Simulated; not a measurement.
# The substitutional impurity I_O in SnO2 (P4_2/mnm) at charge −1, part 2 of 2

One charge state (−1) of a substitutional impurity in SnO2 (P4_2/mnm), run in a cell of 72 host atoms with 1 O taken out and 1 I put in.

Plane-wave PAW DFT, r2SCAN; relaxation and single points of a defect supercell at fixed charge in a uniform background.

So far: The structure; Relaxation, r2SCAN.

## 3. Levels and charges at this geometry

Level of this step: plane-wave PAW DFT, r2SCAN; single point of a charged defect supercell on the structure relaxed with r2SCAN; PAW set soft_1.

Defect states can disperse in a cell of this size, so the energy is taken again at a 2×2×2 shifted mesh, on the relaxed structure. This run also reports how far each state near the gap is spread.

The sampling is now a 2×2×2 shifted mesh.

qm1.point/input.yaml

```yaml
crystal:
  checkpoint: "../qm1.relax.run"
  host: checkpoint
total_charge: -1
basis:
  ecutwfc: 500
  xc_grid: 2
hamiltonian:
  xc: r2scan
  pseudopotentials: { kind: paw, paw: { folder: soft_1 } }
kpoints:
  mp_grid: { grid: [2, 2, 2], shift: [0.5, 0.5, 0.5] }
scf:
  occupations: { method: fermi_dirac, width: 0.01 }
  max_iter: 80
output:
  forces: true
  eigenvalues: true
  charged_corrections:
    epsilon: [4.6, 4.6, 4.91]
    static_epsilon: [13.48, 13.48, 10.42]
    defect_position: [0.402971, 0.597029, 0.5]
  eigenstates: { localisation: true }
  populations: true
  band_densities: [{ bands: [v1, v1] }, { bands: [c1, c1] }]
  write_density: true
  write_potential: true
  volumetric_format: npy
checkpoint:
  read: "../qm1.relax.run"
  write: "../qm1.point.run"
  compress: false
  write_wavefunctions: false
  write_every: 100000
```

Command:

```
> dft run input.yaml --threads 4 --pin off --max-ram 15073MiB --backend cpu --events-out ev --progress --plain --runs-dir out
```

Numbers of over 12 decimals in the logs are rounded to 6 here.

Output:

```text
[...]
crystal.checkpoint: the structure is that of <dir>, a `relax` run, at its step 12: its result, under r2scan at a charge of -1 e; 72 atoms read, 0 with a starting moment; crystal.structure_sha256 for this input is
[...]
Crystal: 72 atoms, lattice volume = 869.415 Å³
Basis set: ecut = 500 eV, 22119 PW (Γ), exchange–correlation on 144×144×144 points (8 copies of the dense FFT grid, shifted against one another)
Bands: 390, of which v1, the nominal top of the filled ones, is band 318 counted from 1 (317 counted from 0)
Symmetry: 1 space group operations
[...]
k-points: 4 of 8 (time reversal used)
[...]
Stability of the state it starts from, as read at its close in the unpolarized treatment: not read negative (Ritz values of 1 − χ₀K, real part plus size of imaginary part, from 0.99 to 1.5, by its mixing steps under no symmetry)
[...]
SCF iter   7: F=-179171.145421 eV  HF=-179171.145421 eV  |F-HF|=1.16e-10  |Δ(HF+E_count)|=   8.00e-9  Δρ=8.93e-7  dr2=6.46e-9  dr2_τ=4.54e-10  ethr=1.57e-11  ⟨swp⟩=16.0  Hψ=11067  notcnv=0
SCF 1 converged in 7 iterations: F = -179171.145421 eV  dr2 = 6.46e-9
[...]
SCF converged after 7 iterations
Free energy (F): -179171.145421 eV
[...]
Internal energy: -179171.145421 eV  (E = F + TS)
E sigma→0 (E₀):  -179171.145421 eV
Fermi energy:    12.979053 eV
[...]
--- Forces (eV/Å), atoms counted from 1 ---
  atom   1  Sn     0.00603563    -0.00151980    -0.00278430
  atom   2  Sn    -0.00071357    -0.00035559     0.00175284
  [... 9 atoms left out ...]
  atom  12  O     -0.00549954     0.00533244    -0.02709175
  [... 12 atoms left out ...]
  atom  25  Sn     0.00265095    -0.00225513    -0.00073193
  [... 2 atoms left out ...]
  atom  28  I     -0.02118516    -0.01961426    -0.00889821
  [... 1 atom left out ...]
  atom  30  O     -0.01519963    -0.02413069    -0.03426927
  [... 5 atoms left out ...]
  atom  36  O     -0.01489237    -0.00997158    -0.05482574
  [... 8 atoms left out ...]
  atom  45  O      0.01024008     0.00431317    -0.00605628
  [... 16 atoms left out ...]
  atom  62  Sn    -0.01012890    -0.01253615    -0.00057800
  [... 2 atoms left out ...]
  atom  65  O      0.00110265     0.00604945     0.04411262
  [... 2 atoms left out ...]
  atom  68  Sn     0.01097327     0.00320138     0.01440853
  [... 2 atoms left out ...]
  atom  71  O      0.02067348     0.00814644     0.02548259
  [... 1 atom left out ...]
  max |Σ_I F_I| component: 6.02e-4 eV/Å
[...]
F Makov-Payne    = n/a  (the rows are of the electrons' constant alone; dft place-levels tells what screens the charge)
[...]
--- Band table (eV) ---
[...]
[... further k-points left out ...]
--- Löwdin populations: 72 sites ---
  site symbol       q [e]
     0     Sn     12.1920
     1     Sn     12.1669
  [... 9 atoms left out ...]
    11      O      6.8843
  [... 12 atoms left out ...]
    24     Sn     12.3854
  [... 2 atoms left out ...]
    27      I     16.5566
  [... 1 atom left out ...]
    29      O      6.8667
  [... 5 atoms left out ...]
    35      O      6.8664
  [... 8 atoms left out ...]
    44      O      6.8653
  [... 16 atoms left out ...]
    61     Sn     12.3742
  [... 2 atoms left out ...]
    64      O      6.8743
  [... 2 atoms left out ...]
    67     Sn     12.3733
  [... 2 atoms left out ...]
    70      O      6.8743
  [... 1 atom left out ...]
  spilling = 0.005146 (of n_electrons = 636.000000)
--- Band densities, each state counted as filled ---
  window                                       electrons  max residual (eV)  cut levels
  bands: [v1, v1]                               2.000000             3.5e-9           0
  bands: [c1, c1]                               2.000000             8.5e-5           0
```

The job ended after 3.4 min (4 threads of Arm Neoverse V1, shared host; peak memory 7.3 GiB; 13 min of CPU time).

Under r2SCAN at a 2×2×2 shifted mesh the largest force component on this structure is 0.05 eV/Å.

States next to the filling edge at the first k-point, on the run's own zero (eigenstates.tsv). The participation number counts the atoms that a state is spread over, of 72; bands count from 0.

| spin | band | energy (eV) | occupation | participation | largest share on | share |
| --- | --- | --- | --- | --- | --- | --- |
| both | 312 | 8.925 | 2.00 | 27.9 | O41 | 0.08 |
| both | 313 | 9.148 | 2.00 | 41.7 | O9 | 0.04 |
| both | 314 | 9.429 | 2.00 | 11.7 | I28 | 0.19 |
| both | 315 | 9.473 | 2.00 | 9.8 | I28 | 0.22 |
| both | 316 | 9.618 | 2.00 | 7.6 | I28 | 0.29 |
| both | 317 | 12.259 | 2.00 | 67.3 | Sn25 | 0.03 |
| both | 318 | 13.716 | 0.00 | 54.4 | Sn68 | 0.05 |
| both | 319 | 13.823 | 0.00 | 59.5 | Sn25 | 0.05 |
| both | 320 | 13.946 | 0.00 | 57.0 | Sn62 | 0.05 |
| both | 321 | 14.400 | 0.00 | 34.0 | Sn25 | 0.08 |
| both | 322 | 14.424 | 0.00 | 28.3 | Sn68 | 0.11 |

Under r2SCAN at the first k-point of a 2×2×2 shifted mesh, the highest filled state is spread over 67 of 72 atoms, and the lowest empty one, 1.46 eV above it, is spread over 54 of 72 atoms.

Valence electrons by atom (Löwdin), nearest atoms first, with the excess over far atoms of the same element, which can also hold differences between inequivalent host sites (the log counts sites from 0):

| atom | distance from the centre (Å) | electrons | excess |
| --- | --- | --- | --- |
| I28 | 0.59 | 16.557 | - |
| Sn68 | 2.41 | 12.373 | 0.197 |
| Sn62 | 2.41 | 12.374 | 0.198 |
| Sn25 | 2.57 | 12.385 | 0.209 |
| O45 | 2.70 | 6.865 | -0.008 |
| O71 | 2.94 | 6.874 | 0.001 |
| O65 | 2.94 | 6.874 | 0.001 |
| O30 | 3.03 | 6.867 | -0.006 |

Smooth density of the highest filled band in the ab plane at fractional z = 0.500, through the centre, with atoms of Sn and O and I within 0.45 Å of it.

Ten even steps from '0' (-0.48 × 1e-2 Å⁻³) to '9' (4.35 × 1e-2 Å⁻³), each cell a mean:
```
124311111111111121111111111
149711221111111573111111111
136311222211111463111111111
111111012211111111122211111
111121013211111111211121111
111232123211001112200022111
111123332111111112210121111
111112221122111111222211111
111111111134211111122112331
111111112123311111111113872
111111111123211111111112431
111111111122111111111111111
111111111111111111111111111
137721111111111464111111111
137721121111111475111111111
112212232211111121111111111
111122223211111111111111111
111122002211111111110011111
111122002211111111110111111
111122222111111111111111111
111112221133111111111112431
111111111277311111111113751
111111111145211111111112321
111111111111111111111111111
```
Columns run along a (9.5 Å), rows up along b (9.5 Å). Atoms in or near the plane, at fractional coordinates: Sn at (0.25, 0.24), O at (0.09, 0.40), O at (0.40, 0.09), Sn at (0.23, 0.81), O at (0.08, 0.93), I at (0.35, 0.57), Sn at (0.76, 0.25), O at (0.61, 0.40), O at (0.90, 0.10), Sn at (0.75, 0.75), O at (0.60, 0.90), O at (0.90, 0.60).

Smooth density of the lowest empty band in the ab plane at fractional z = 0.500, through the centre, with atoms of Sn and O and I within 0.45 Å of it.

Ten even steps from '_' (-0.009 Å⁻³) to '@' (0.062 Å⁻³), each cell a mean:
```
::==--::..............................................
::**@@%%::..::::::............--==--..................
..::**++..::------::..........::++++..................
................----::..........::......::::::........
......::--..__..====::................::....::........
......::--::..==++==::............::::..__............
......::--====++==::..............::::................
........::::----::....::............::::::............
..............::....::--::....................----::..
............::::--::..--::....................==****::
............::::..::::::::......................----..
....................::::::............................
....................::::::....::::....................
..----==::..........::::....::**%%--::................
..::++%%--....::::::........::**##==::................
....::::..::::----::::........::::....................
..........::::::----::................................
........::::____::::::................................
........::::....::::..................................
........::::::::::....................................
..................::==--......................::::::..
..................==##**--....................==++==..
..................::--==--....................::::::..
......................................................
```
Columns run along a (9.5 Å), rows up along b (9.5 Å). Atoms in or near the plane, at fractional coordinates: Sn at (0.25, 0.24), O at (0.09, 0.40), O at (0.40, 0.09), Sn at (0.23, 0.81), O at (0.08, 0.93), I at (0.35, 0.57), Sn at (0.76, 0.25), O at (0.61, 0.40), O at (0.90, 0.10), Sn at (0.75, 0.75), O at (0.60, 0.90), O at (0.90, 0.60).

Electrostatic potential energy in the ab plane at fractional z = 0.500, through the centre, with atoms of Sn and O and I within 0.45 Å of it. With pseudopotentials it is smooth inside the atoms' cores, unlike the true potential.

Values in eV, 13 rows by 16 columns, each cell a mean:
```
 -9 -25   0   9   9  13  13  12   6 -14  -1  15  15  15  14  12
  1 -15  -9 -10 -11   1  12  15   5 -23 -12   5   3   9  14  15
 15  11 -12   9   3  -8  12  15  16  11  -1  -9  -3  -9  11  15
 16  13   3 -10 -10   3  11  14  15  13  -3  -5   3 -11  11  16
 15  15  13   9  -8 -18 -15   7  14  14  10  -1  -3  -2 -16   3
 12  13  14   9 -21   2 -16  -5  12  14  14  14  14   1 -23  -5
 10   6  13  13  -4 -18 -15   5  11   6  10  16  16  15  12  11
  0 -27 -10  13  10   9  11  13   8 -25 -21  11  12  13  14  13
 11  -7  -1  -6  -9   3  12  15  14  -2  -5  -8 -10  -2  12  15
 16  13  -5   0   8 -12  11  15  16  13  -2  -3  14 -14   9  15
 16  13   2 -11  -8  -5   7  15  16  14   6 -11  -9  -7   0  13
 14  14  12   8   8  -6 -26  -4  14  14  13  11  10  -7 -28  -6
 11  11  14  14  15   7 -10   4  11  13  15  16  16  11  -2   7
```
Columns run along a (9.5 Å; values clipped at the 3rd and 97th percentile), rows up along b (9.5 Å). Atoms in or near the plane, at fractional coordinates: Sn at (0.25, 0.24), O at (0.09, 0.40), O at (0.40, 0.09), Sn at (0.23, 0.81), O at (0.08, 0.93), I at (0.35, 0.57), Sn at (0.76, 0.25), O at (0.61, 0.40), O at (0.90, 0.10), Sn at (0.75, 0.75), O at (0.60, 0.90), O at (0.90, 0.60).

## 4. Outcome

| Property | Result |
| --- | --- |
| charge | −1 |
| total moment | none, the run has no spin polarisation |
| energy gained in the first finished relaxation of this state as set up | 14.52 eV, from the randomly displaced start |
| largest displacement from the ideal sites | 0.60 Å |
| neighbours of I28 | Sn 2.53, Sn 2.61, Sn 2.61, O 2.77, O 2.77, O 2.83, O 2.83 Å |
| move of I28 off its site | 0.60 Å |
| highest filled state at the first k-point | spread over 67 of 72 atoms |
| lowest empty state at the first k-point | 1.46 eV above it, spread over 54 of 72 atoms |

At charge −1 the cell relaxes by 14.52 eV from its start (a figure that depends in part on that start) in its first finished relaxation; after the last one (r2SCAN) atoms stand up to 0.60 Å from the ideal sites; at the first k-point the highest filled state is spread over 67 of 72 atoms and the lowest empty one lies 1.46 eV above it. The energy fell by 14.517 eV from the randomly displaced start; against the sites as typed, I28 ends farthest off, by 0.60 Å, once the mean shift is taken out. Limits: r2SCAN makes the gap too small and tends to spread out bound carriers; spin–orbit coupling, which can matter with heavy atoms, is left out.

[Logs are printed without paths, hosts, clocks, repeated set-up lines and the standing remarks that a program may print on its own settings, such as how far it seeks lower states.]

[Hosts, paths, dates, database ids (printed as entryN), source tags and the programs' standing remarks are cut or masked in the printed files.]

[A defect's name tells the site on which it was built; relaxed atoms can leave that site.]

[For some hosts the program warned that the k-mesh of the response run may be too coarse for force constants and the static dielectric constant; such warnings are not shown here.]
